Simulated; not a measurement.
# F_i (6-fold void) (−1) in a 60-atom cell of CsCaF3 (Pm-3m), part 2 of 2

Aim: the structure, spin and electronic states of F_i (6-fold void) in CsCaF3 (Pm-3m) with charge −1. The model is a cell of 60 host atoms with 1 F put in.

Plane-wave PAW DFT, PBEsol; relaxation and single points of a defect supercell at fixed charge in a uniform background.

So far: Starting point; Relaxation, PBEsol.

**3. Single point on the relaxed structure**

Level of this step: plane-wave PAW DFT, PBEsol; single point of a charged defect supercell on the structure relaxed with PBEsol.

Defect states can disperse in a cell of this size, so the energy is taken again at a 2×2×2 shifted mesh, on the relaxed structure. This run also reports how far each state near the gap is spread.

The sampling is now a 2×2×2 shifted mesh.

qm1.point/input.yaml

```yaml
crystal:
  checkpoint: "../qm1.relax.run"
  host: checkpoint
total_charge: -1
basis:
  ecutwfc: 420
  xc_grid: 2
hamiltonian:
  xc: pbesol
kpoints:
  mp_grid: { grid: [2, 2, 2], shift: [0.5, 0.5, 0.5] }
scf:
  occupations: { method: fermi_dirac, width: 0.01 }
  max_iter: 60
output:
  forces: true
  eigenvalues: true
  charged_corrections:
    epsilon: 2.41
    static_epsilon: 9.75
    defect_position: [0.666667, 0.666667, 0.25]
  eigenstates: { localisation: true }
  populations: true
  band_densities: [{ bands: [v1, v1] }, { bands: [c1, c1] }]
  write_density: true
  write_potential: true
  volumetric_format: npy
checkpoint:
  read: "../qm1.relax.run"
  write: "../qm1.point.run"
  compress: false
  write_wavefunctions: false
  write_every: 100000
```

Started as:

```sh
$ dft run input.yaml --threads 4 --pin off --max-ram 7536MiB --backend cpu --events-out ev --progress --plain --runs-dir out
```

Numbers of over 12 decimals in the logs are rounded to 6 here.

Output:

```text
[...]
crystal.checkpoint: the structure is that of <dir>, a `relax` run, at its step 9: its result, under pbesol at a charge of -1 e; 61 atoms read, 0 with a starting moment; crystal.structure_sha256 for this input is
[...]
Crystal: 61 atoms, lattice volume = 1088.937 Å³
Basis set: ecut = 420 eV, 21293 PW (Γ), exchange–correlation on 144×180×128 points (8 copies of the dense FFT grid, shifted against one another)
Bands: 305, of which v1, the nominal top of the filled ones, is band 244 counted from 1 (243 counted from 0)
Symmetry: 1 space group operations
[...]
k-points: 4 of 8 (time reversal used)
[...]
Stability of the state it starts from, as read at its close in the unpolarized treatment: not read negative (Ritz values of 1 − χ₀K, real part plus size of imaginary part, from 1.0 to 1.5, by its mixing steps under no symmetry)
[...]
iter 1 solved again at ethr=1.25e-7 eV; its pass at ethr=3.10e-3 eV (dr2=6.11e-4 eV) is discarded
[...]
SCF iter   4: F=-118271.841717 eV  HF=-118271.841717 eV  |F-HF|=2.37e-8  |Δ(HF+E_count)|=   2.38e-7  Δρ=3.59e-6  dr2=5.56e-8  ethr=2.05e-11  ⟨swp⟩=9.0  Hψ=7596  notcnv=0
SCF 1 converged in 4 iterations: F = -118271.841717 eV  dr2 = 5.56e-8
[...]
SCF converged after 4 iterations
Free energy (F): -118271.841717 eV
[...]
Internal energy: -118271.841717 eV  (E = F + TS)
E sigma→0 (E₀):  -118271.841717 eV
Fermi energy:    7.130448 eV
[...]
--- Forces (eV/Å), atoms counted from 1 ---
  atom   1  Cs    -0.00068842     0.00265976    -0.00018491
  atom   2  Cs     0.00000086    -0.00193440    -0.00174534
  [... 3 atoms left out ...]
  atom   6  Ca    -0.00151584    -0.00321223     0.00014220
  [... 26 atoms left out ...]
  atom  33  Cs    -0.00028651     0.00004165     0.00050964
  atom  34  Ca    -0.00041760     0.00210758     0.00036999
  atom  35  Ca     0.00321829    -0.00568100     0.00072746
  atom  36  Ca     0.00199899     0.00544768     0.00037535
  [... 2 atoms left out ...]
  atom  39  F     -0.00043121    -0.00326718    -0.00035600
  [... 1 atom left out ...]
  atom  41  F     -0.00009341    -0.00173573    -0.00042337
  atom  42  F      0.00045513     0.00073662    -0.00015046
  [... 5 atoms left out ...]
  atom  48  Cs     0.00061505    -0.00062693    -0.00212450
  [... 12 atoms left out ...]
  atom  61  F      0.00053649    -0.00020555     0.00148741
  max |Σ_I F_I| component: 1.03e-5 eV/Å
--- Charged-cell corrections in eV (Makov–Payne, q = -1.000 e, ε = 2.410 of the electrons, 9.750 with the ions) ---
[...]
E_corr1          = +0.806253  (monopole, q²α_M/2εL)
  F Makov-Payne    = n/a  (the rows are of the electrons' constant alone; dft place-levels tells what screens the charge)
[...]
--- Band table (eV) ---
[...]
[... further k-points left out ...]
--- Löwdin populations: 61 sites ---
  site symbol       q [e]
     0     Cs      8.1159
     1     Cs      8.1090
  [... 3 atoms left out ...]
     5     Ca      8.2669
  [... 26 atoms left out ...]
    32     Cs      8.1089
    33     Ca      8.2620
    34     Ca      8.2669
    35     Ca      8.2605
  [... 2 atoms left out ...]
    38      F      7.7678
  [... 1 atom left out ...]
    40      F      7.7667
    41      F      7.7665
  [... 5 atoms left out ...]
    47     Cs      8.1089
  [... 12 atoms left out ...]
    60      F      7.7670
  spilling = 0.008375 (of n_electrons = 488.000000)
--- Band densities, each state counted as filled ---
  window                                       electrons  max residual (eV)  cut levels
  bands: [v1, v1]                               2.000000            8.0e-10           0
  bands: [c1, c1]                               2.000000             1.6e-4           0
```

Wall time 86 s (4 threads of Arm Neoverse V2, shared host); peak memory 5.3 GiB.

Under PBEsol at a 2×2×2 shifted mesh the largest force component on this structure is 0.01 eV/Å.

States next to the filling edge at the first k-point, on the run's own zero (eigenstates.tsv). The participation number counts the atoms that a state is spread over, of 61; bands count from 0.

| spin | band | energy (eV) | occupation | participation | largest share on | share |
| --- | --- | --- | --- | --- | --- | --- |
| both | 238 | 3.003 | 2.00 | 6.2 | F9 | 0.26 |
| both | 239 | 3.092 | 2.00 | 4.0 | F38 | 0.35 |
| both | 240 | 3.260 | 2.00 | 7.9 | F61 | 0.19 |
| both | 241 | 3.285 | 2.00 | 7.9 | F61 | 0.17 |
| both | 242 | 3.419 | 2.00 | 3.2 | F61 | 0.40 |
| both | 243 | 3.909 | 2.00 | 2.6 | F61 | 0.44 |
| both | 244 | 10.528 | 0.00 | 54.0 | F60 | 0.02 |
| both | 245 | 11.028 | 0.00 | 55.4 | F24 | 0.03 |
| both | 246 | 11.269 | 0.00 | 43.4 | Cs1 | 0.04 |
| both | 247 | 11.349 | 0.00 | 39.6 | Ca51 | 0.06 |
| both | 248 | 11.356 | 0.00 | 50.0 | Ca49 | 0.04 |

Under PBEsol at the first k-point of a 2×2×2 shifted mesh, the highest filled state is spread over 3 of 61 atoms, and the lowest empty one, 6.62 eV above it, is spread over 54 of 61 atoms.

Löwdin populations of the atoms near the centre, and their excess over far atoms of the same element, which can also hold differences between inequivalent host sites (the log counts sites from 0):

| atom | distance from the centre (Å) | electrons | excess |
| --- | --- | --- | --- |
| F61 | 1.00 | 7.767 | -0.001 |
| F39 | 2.35 | 7.768 | 0.000 |
| Cs33 | 2.40 | 8.109 | -0.003 |
| Cs48 | 2.41 | 8.109 | -0.003 |
| F41 | 2.49 | 7.767 | -0.001 |
| F42 | 2.51 | 7.767 | -0.002 |
| Ca6 | 2.95 | 8.267 | 0.006 |
| Ca35 | 2.96 | 8.267 | 0.006 |

Smooth density of the highest filled band in the bc plane at fractional x = 0.667, through the centre, with atoms of Cs and Ca and F within 0.45 Å of it.

Ten steps, logarithmic in the rise over the least value, from '0' (0.00 Å⁻³) to '9' (0.21 Å⁻³), each cell a mean:
```
000000000000000010000000000000000000
000000000000000000000011221000000000
000000000000000000000012221100000000
000000000000000000000011211000000000
000000000000000000000001110000000000
000000000000000000000000000000000000
000000000000000000000000000000000000
000000000000000000000001111000000000
000000000000000000000012221100000000
000000000000000000000012222100000000
000000000000000000000001011000000000
000000000000001110000011001000000000
000000000000000010000122222100000000
000000000000000000000011111100000000
000000000000000000000011100000000000
000000000000000000000245421000000000
000000000000011110111588642000000000
000000000000011210113699752100000000
000000000000011110112699742100000000
000000000000000000111366531000000000
000000000000000000000123210000000000
000000000000000000000000111000000000
000000000000000000000112222100000000
000000000000001110000111111100000000
```
Columns run along b (12.7 Å), rows up along c (9.0 Å). Atoms in or near the plane, at fractional coordinates: Cs at (0.17, 0.01), Ca at (0.43, 0.25), F at (0.42, 0.00), Cs at (0.17, 0.49), Ca at (0.42, 0.75), F at (0.42, 0.50), Cs at (0.68, 0.98), Ca at (0.92, 0.25), F at (0.92, 0.00), Cs at (0.68, 0.52), Ca at (0.92, 0.75), F at (0.92, 0.50).

Smooth density of the lowest empty band in the bc plane at fractional x = 0.667, through the centre, with atoms of Cs and Ca and F within 0.45 Å of it.

Values in units of 1e-2 Å⁻³, 13 rows by 16 columns, each cell a mean:
```
0.3 0.1 0.6 0.4 0.2 0.2 0.5 0.3 0.2 0.1 0.4 0.4 0.1 0.2 0.5 0.3
0.3 0.2 0.1 0.1 0.2 0.3 0.1 0.1 0.3 0.2 0.1 0.1 0.1 0.2 0.1 0.1
0.2 0.2 0.2 0.2 0.2 0.2 0.2 0.1 0.2 0.2 0.1 0.1 0.2 0.2 0.2 0.1
0.2 0.2 0.2 0.2 0.2 0.1 0.3 0.1 0.2 0.2 0.1 0.1 0.2 0.1 0.3 0.2
0.3 0.2 0.1 0.1 0.2 0.3 0.1 0.1 0.3 0.2 0.1 0.1 0.1 0.2 0.1 0.1
0.3 0.1 0.6 0.3 0.2 0.2 0.3 0.2 0.2 0.1 0.4 0.4 0.1 0.2 0.3 0.2
0.2 0.1 0.5 0.3 0.1 0.1 0.9 0.5 0.2 0.1 0.3 0.3 0.1 0.2 1.1 0.6
0.3 0.1 0.3 0.2 0.1 0.2 0.1 0.1 0.2 0.1 0.2 0.1 0.2 0.3 0.1 0.1
0.3 0.2 0.1 0.0 0.1 0.1 0.1 0.1 0.1 0.0 0.0 0.1 0.2 0.3 0.1 0.1
0.2 0.2 0.2 0.1 0.1 0.1 0.2 0.2 0.0 0.0 0.0 0.1 0.2 0.2 0.3 0.2
0.3 0.2 0.1 0.1 0.1 0.1 0.1 0.1 0.1 0.0 0.0 0.1 0.2 0.2 0.1 0.1
0.3 0.2 0.2 0.1 0.1 0.2 0.1 0.1 0.2 0.1 0.1 0.1 0.2 0.3 0.1 0.1
0.2 0.1 0.4 0.3 0.1 0.1 0.7 0.4 0.2 0.1 0.4 0.3 0.1 0.2 0.9 0.5
```
Columns run along b (12.7 Å), rows up along c (9.0 Å). Atoms in or near the plane, at fractional coordinates: Cs at (0.17, 0.01), Ca at (0.43, 0.25), F at (0.42, 0.00), Cs at (0.17, 0.49), Ca at (0.42, 0.75), F at (0.42, 0.50), Cs at (0.68, 0.98), Ca at (0.92, 0.25), F at (0.92, 0.00), Cs at (0.68, 0.52), Ca at (0.92, 0.75), F at (0.92, 0.50).

Valence density in the bc plane at fractional x = 0.667, through the centre, with atoms of Cs and Ca and F within 0.45 Å of it. It is the smooth field of the valence electrons, not physical close to the nuclei.

Ten steps, logarithmic in the rise over the least value, from '0' (0 e/Å³) to '9' (12 e/Å³), each cell a mean:
```
101344344310148984101354235421258974
001244444210125653101344444310135542
000123332100012321000134443200012321
000001111000024542000012221100024542
100000000000257764100000000000147774
200000000000268885200000000000268885
200000000000257875100000000000257875
100000000000135653100011111000135653
000012221000012321000123332100012321
000234443200023432001244544210023432
101344444310136874101344345310147863
101354235311258985201354235421258984
101354245310147984101344444310248974
001244444310124552100234443210135542
000134443100012221000122322100012321
000011211000013442101121110000024431
100000000000136775212332100000257764
100000000000147887312443200000368875
100000000000136886312343100000268874
000001110000024664111222100000135653
000123332100012331000112221000013321
001234444210013432000123433100023431
101344444310136763101244454310146763
101353035321258985201344345321259984
```
Columns run along b (12.7 Å), rows up along c (9.0 Å). Atoms in or near the plane, at fractional coordinates: Cs at (0.17, 0.01), Ca at (0.43, 0.25), F at (0.42, 0.00), Cs at (0.17, 0.49), Ca at (0.42, 0.75), F at (0.42, 0.50), Cs at (0.68, 0.98), Ca at (0.92, 0.25), F at (0.92, 0.00), Cs at (0.68, 0.52), Ca at (0.92, 0.75), F at (0.92, 0.50).

From the caveats of place-levels on the PBEsol run of this state at a 2×2×2 shifted mesh, each cut to its opening words:

- charge −1: it parts from the run at its places by a charge that spreads by about 2.3 Å along one vector (1.7 Å or more is wide), by its potential at epsilon 2.41, taken [...]
- charge −1: its alignment with the host at atomic sites is doubtful: a part of the defect, F at [0.4130, 0.4146, 0.2502], stands 3.41 Å off the defect's place or the [...]
- charge −1: its alignment with the host at atomic sites is doubtful: the mean over the far sites moves by +0.0728 eV from their farther parts to their nearer, more than [...]
- charge −1: the far atoms show a dipole or second moment of the defect's charge, for which the correction takes or leaves out 0.064 eV: further moments aren't read, and [...]
- charge −1: its displacements don't fall off away from the defect: farther atoms stand 0.038 Å off the host's places

**4. Results**

| Item | Value |
| --- | --- |
| charge | −1 |
| total moment | none, the run has no spin polarisation |
| energy gained in the first finished relaxation of this state as set up | 3.56 eV, from the start as set up |
| largest displacement from the places given at the start | 1.16 Å |
| neighbours of F61 | Ca 2.31, Ca 2.32, F 2.41, Cs 2.66, Cs 2.66, F 2.71, F 2.72 Å |
| highest filled state at the first k-point | spread over 3 of 61 atoms |
| lowest empty state at the first k-point | 6.62 eV above it, spread over 54 of 61 atoms |

**Reading.** At charge −1 the cell relaxes by 3.56 eV from its start (a figure that depends in part on that start) in its first finished relaxation; after the last one (PBEsol) atoms stand up to 1.16 Å from the places given at the start; at the first k-point the highest filled state is spread over 3 of 61 atoms and the lowest empty one lies 6.62 eV above it. place-levels (PBEsol) holds charge −1 at 0 μB, and puts (0/−1) at 1.25 eV above the valence top, with a gap of 7.10 eV. The energy fell by 3.557 eV from the randomly displaced start; against the sites as typed, F38 ends farthest off, by 1.16 Å, once the mean shift is taken out. F61 ends 1.00 Å from where it was put, so the defect's name tells the start alone. Against a neutral run at the same places, place-levels reads the difference in charge as wide (2.28 Å where it is widest against the cell, wide from 1.65 Å); the carrier so read can be that of either run. Keep in mind: the images are only 9.0 Å apart; PBEsol makes the gap too small and tends to spread out bound carriers; spin–orbit coupling, which can matter with heavy atoms, is left out.

[Logs are printed without paths, hosts, clocks, repeated set-up lines and the standing remarks that a program may print on its own settings, such as how far it seeks lower states.]

[Hosts, paths, dates, database ids (printed as entryN), source tags and the programs' standing remarks are cut or masked in the printed files.]

[A defect's name tells the site on which it was built; relaxed atoms can leave that site.]

[For some hosts the program warned that the k-mesh of the response run may be too coarse for force constants and the static dielectric constant; such warnings are not shown here.]
